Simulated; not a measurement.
# KF (Carobbiite, Fm-3m): a volume series of phonon spectra, part 2 of 5

Wanted: mode Grüneisen parameters of KF (Carobbiite) and a free-energy fit over volumes.

Experimental results on record:
- volume expansion coefficient 104.4 1e-6/K and heat capacity C_P per formula unit 49 J/mol/K near room temperature (given in “High-Throughput Prediction of Finite-Temperature Properties using the Quasi-Harmonic Approximation”, 2016, arXiv:1603.06924)
- volume expansion coefficient 95.1 1e-6/K near room temperature (given in “Descriptors for thermal expansion in solids”, 2017, arXiv:1701.03966)

DFT LDA, scalar-relativistic, plane waves, PAW.

So far. Step 2 (A first coarse run): The start is under -3.5 GPa at this level and looks like an insulator or semiconductor on this mesh.

### Step 4. A second relaxation

The relaxation is run once more from where the first one ended, as the script does after a large change of volume or of the gap, with mesh and occupations reviewed.

input.yaml

```yaml
crystal:
  lattice:
    - [0.0, 2.5812886551, 2.5812886551]
    - [2.5812886551, 0.0, 2.5812886551]
    - [2.5812886551, 2.5812886551, 0.0]
  atoms:
    - { symbol: K, position: [0.0, 0.0, 0.0] }
    - { symbol: F, position: [0.5, 0.5, 0.5] }
kpoints:
  mp_grid: { grid: [8, 8, 8] }
hamiltonian:
  xc: lda
scf:
  occupations: { method: gaussian, width: 0.02 }
output:
  forces: true
  stress: true
  eigenvalues: true
  write_density: true
  write_potential: true
  elf: true
  volumetric_format: npy
relax:
  adjacent_minimum: "off"
  f_tol: 0.005
  max_steps: 80
  cell: { stress_tol: 0.05 }
```

On the command line:

```console
> dft run input.yaml --threads 4 --pin off --max-ram 16384MiB --backend cpu --events-out ev --progress --plain --runs-dir out
```

Numbers of over 12 decimals in the logs are rounded to 6 here.

The program printed:

```text
[...]
Crystal: 2 atoms, lattice volume = 34.399 Å³
Basis set: ecut = 420 eV, 645 PW (Γ)
Bands: 12, of which v1, the nominal top of the filled ones, is band 8 counted from 1 (7 counted from 0)
Symmetry: 48 space group operations
[...]
k-points: 29 of 512
[...]
SCF iter   1: F=—  HF=-2292.800176 eV  |F-HF|=—  |Δ(HF+E_count)|=         —  Δρ=1.66e-2  dr2=7.00e-2  ethr=1.77e-3  ⟨swp⟩=6.4  Hψ=2264  notcnv=0
[...]
SCF iter   6: F=-2292.778749 eV  HF=-2292.778749 eV  |F-HF|=9.68e-9  |Δ(HF+E_count)|=   1.32e-8  Δρ=7.21e-6  dr2=1.12e-8  ethr=5.79e-10  ⟨swp⟩=5.0  Hψ=1793  notcnv=0
SCF 1 converged in 6 iterations: F = -2292.778749 eV  dr2 = 1.12e-8
[...]
relax step   1: F+E_penalty+E_count = -2292.77874897 eV  Δ(F+E_penalty+E_count) = +0.000e0 eV  max|allowed force component| = 1.325e-29 eV/Å  Δτ_max = 0.0000 Å  P = -0.012 GPa  Ω = 34.399 Å³  (6 SCF iters, dr2 threshold 1.00e-7 eV, accepted)
[...]
SCF iter   4: F=-2292.778749 eV  HF=-2292.778749 eV  |F-HF|=5.46e-12  |Δ(HF+E_count)|=  3.64e-12  Δρ=3.10e-7  dr2=1.20e-11  ethr=1.00e-12  ⟨swp⟩=5.0  Hψ=1230  notcnv=0
SCF 2 converged in 4 iterations: F = -2292.778749 eV  dr2 = 1.20e-11
relax step   2: F+E_penalty+E_count = -2292.77874898 eV  Δ(F+E_penalty+E_count) = -6.693e-9 eV  max|allowed force component| = 2.370e-29 eV/Å  Δτ_max = 0.0000 Å  P = -0.011 GPa  Ω = 34.399 Å³  stress off target by 1.12e-2 GPa  SCF on the basis re-selected at this cell (its energy is not comparable with the rows above)  (4 SCF iters)
basis re-selected at this cell: Δ(F+E_penalty+E_count) = -6.693e-9 eV, ΔP = +0.000 GPa vs the last step (what re-selecting the basis moved, of the pressure what is left beyond the Pulay correction that the steps carried, after the strain that the cell walked since its last selection, with what the two solves' SCF thresholds leave and, on support functions, any second-order correction that the steps lacked; it is no m [...]
SCF converged after 4 iterations
Free energy (F): -2292.778749 eV
[...]
Internal energy: -2292.778749 eV  (E = F + TS)
E sigma→0 (E₀):  -2292.778749 eV
Fermi energy:    4.958727 eV
[...]
--- Stress (GPa, compression-positive) ---
       -0.011189       0.000000       0.000000
        0.000000      -0.011189       0.000000
       -0.000000      -0.000000      -0.011189
  P = ⅓ Tr σ = -0.0112 GPa (-0.112 kbar)
--- Band table (eV; the first three rows and the last of 29) ---
  k-point 0: bands = [... 4 lower, -6.9760, 1.7756, 1.7756, 1.7756, 8.1418, 12.5715, 12.5715, 12.5715]
  k-point 1: bands = [... 4 lower, -6.9826, 1.6007, 1.7037, 1.7037, 8.6233, 12.2836, 12.8089, 12.8089]
  k-point 2: bands = [... 4 lower, -6.9982, 1.2366, 1.5362, 1.5362, 9.7835, 11.9342, 13.4062, 13.4062]
  k-point 28: bands = [... 4 lower, -7.0801, 1.2602, 1.6571, 1.6571, 11.5699, 11.5699, 13.4381, 15.7585]
--- Relaxed structure (1 steps of the walk, 1 accepted, 1 SCFs on fresh bases) ---
[...]
cell:  # Å, volume = 34.3985 Å³
    - [0.0, 2.5812886551, 2.5812886551]
    - [2.5812886551, 0.0, 2.5812886551]
    - [2.5812886551, 2.5812886551, 0.0]
  atoms:
    - { symbol: K, position: [0.0, 0.0, 0.0] }
    - { symbol: F, position: [0.5, 0.5, 0.5] }
```

Wall time 0.59 s (4 threads of Arm Neoverse V2, shared host); peak memory 0.27 GiB; 1.6 s of CPU time.

Little changed from the start: no atom moved by 0.005 Å and no cell edge by 0.1 %.

Numbers from this step:

```
pressure : -0.01119 GPa
```

Valence density in the ac plane of the conventional cell at fractional y = 0.000, with atoms of K and F within 0.2 Å of it. It is the smooth field of the valence electrons, not physical close to the nuclei.

Ten steps, logarithmic in the rise over the least value, from '_' (0 e/Å³) to '@' (11 e/Å³), each cell a mean:
```
####==..::++%%@@##--..--**##
**++--....--++**==::__::==**
--::..____..::::..______::--
....______....::..________..
==::..__..--====--..____::--
##++::..::++####**--....==##
@@##==..--**######==::::**@@
@@##--..--**######==..::++%%
**==::__::==****++--....--++
::..______::----::..____..::
::..________......______....
==--..____::--==::..__..--==
##**--....==####++::..::++##
####==::::**@@@@##==..--**##
```
Columns run along a (5.2 Å), rows up along c (5.2 Å), edges of the conventional cell, whose origin can differ from the input's. Atoms in or near the plane, at fractional coordinates: K at (0.00, 0.00), K at (0.50, 0.50), F at (0.50, 0.00), F at (0.00, 0.50).

ELF in the ac plane of the conventional cell at fractional y = 0.000, with atoms of K and F within 0.2 Å of it. It is the smooth field of the valence electrons, not physical close to the nuclei.

Ten even steps from '_' (0.01) to '@' (0.85), each cell a mean:
```
%%@@%%..--%%%%%%@@**..++@@@@
@@@@**__::##%%%%%%==__--%%@@
++==..____::------..____--++
..__________......________..
**++::__..**%%%%##--__..==**
@@%%++__==@@@@@@@@##..--%%@@
**@@**..++@@%%##@@%%..--%%%%
%%@@**..++@@@@%%@@%%..--%%%%
%%%%==__--%%@@@@@@**__::##%%
----..____--++++==..____::--
....________....__________..
%%##--__..==****++::__..**%%
@@@@##..--%%@@@@%%++__==@@@@
##@@%%..--%%%%**@@**..++@@%%
```
Columns run along a (5.2 Å), rows up along c (5.2 Å), edges of the conventional cell, whose origin can differ from the input's. Atoms in or near the plane, at fractional coordinates: K at (0.00, 0.00), K at (0.50, 0.50), F at (0.50, 0.00), F at (0.00, 0.50).

Electrostatic potential energy in the ac plane of the conventional cell at fractional y = 0.000, with atoms of K and F within 0.2 Å of it. With pseudopotentials it is smooth inside the atoms' cores, unlike the true potential.

Values in eV, 14 rows by 14 columns, each cell a mean:
```
-41 -31  -8   5   9  -5 -32 -36 -19   7   7   0 -21 -39
-25 -14   0   7   9   7  -5  -9   3   9   8   4  -7 -21
 -1   2   6   8   8   9   9   8   9   9   8   7   4   0
  7   8   8   8   8   7   5   5   6   7   8   8   8   7
  5   8   9   8   6   0  -8 -10  -3   4   7   9   9   7
-24  -6   8   8   2 -14 -31 -35 -23  -3   6   9   3 -19
-40 -24   5   7  -1 -25 -41 -42 -35 -10   5   8  -9 -36
-36 -19   7   7   0 -21 -39 -41 -31  -8   5   9  -5 -32
 -9   3   9   8   4  -7 -21 -25 -14   0   7   9   7  -5
  8   9   9   8   7   4   0  -1   2   6   8   8   9   9
  5   6   7   8   8   8   7   7   8   8   8   8   7   5
-10  -3   4   7   9   9   7   5   8   9   8   6   0  -8
-35 -23  -3   6   9   3 -19 -24  -6   8   8   2 -14 -31
-42 -35 -10   5   8  -9 -36 -40 -24   5   7  -1 -25 -41
```
Columns run along a (5.2 Å; values clipped at the 3rd and 97th percentile), rows up along c (5.2 Å), edges of the conventional cell, whose origin can differ from the input's. Atoms in or near the plane, at fractional coordinates: K at (0.00, 0.00), K at (0.50, 0.50), F at (0.50, 0.00), F at (0.00, 0.50).

### Step 5. Relaxing to small residual forces and stress

The thresholds are tightened for a last relaxation ahead of the phonons, and where mesh or smearing change with them the cell follows.

input.yaml, the sections that differ from step 4:

```yaml
scf:
  occupations: { method: fixed }
output:
  forces: true
  stress: true
  eigenvalues: true
relax:
  adjacent_minimum: "off"
  f_tol: 0.001
  max_steps: 60
  cell: { stress_tol: 0.01 }
# crystal, kpoints, hamiltonian: as in step 4
```

The program printed:

```text
[...]
Crystal: 2 atoms, lattice volume = 34.399 Å³
Basis set: ecut = 420 eV, 645 PW (Γ)
Bands: 12, of which v1, the nominal top of the filled ones, is band 8 counted from 1 (7 counted from 0)
Symmetry: 48 space group operations
[...]
k-points: 29 of 512
[...]
k-point 28: bands = [... 4 lower, -7.0773, 1.2619, 1.6593, 1.6593, 11.5728, 11.5728, 13.4416, 15.7623]
--- Relaxed structure (2 steps of the walk, 2 accepted, 1 SCFs on fresh bases) ---
[...]
cell:  # Å, volume = 34.3898 Å³
    - [0, 2.581070, 2.581070]
    - [2.581070, 0, 2.581070]
    - [2.581070, 2.581070, 0]
  atoms:
    - { symbol: K, position: [0, 0, 0] }
    - { symbol: F, position: [0.5, 0.5, 0.5] }
[key lines of the parts left out:]
SCF converged after 6 iterations
Free energy (F): -2292.778776 eV
Fermi energy:    1.777626 eV
P = ⅓ Tr σ = 0.0000 GPa (0.000 kbar)
```

The job ended after 0.78 s (4 threads; peak memory 0.27 GiB).

Little changed from the start: no atom moved by 0.005 Å and no cell edge by 0.1 %.

This step gave:

| Property | Result |
| --- | --- |
| pressure | 3.67e-5 GPa |
| gap on the k-mesh | 6.368 eV |
| volume per atom | 17.19 Å³ |

The residual pressure is 3.7e-5 GPa, small enough for phonons.

[end of part 2 of 5]

[Logs are printed without paths, hosts, clocks, repeated set-up lines and the standing remarks that a program may print on its own settings, such as how far it seeks lower states.]

[Hosts, paths, dates, database ids (printed as entryN), source tags and the programs' standing remarks are cut or masked in the printed files.]

[A step with changed settings may run another functional than the one named; its input shows which.]

[Of the runs on displaced cells, only some may be shown.]
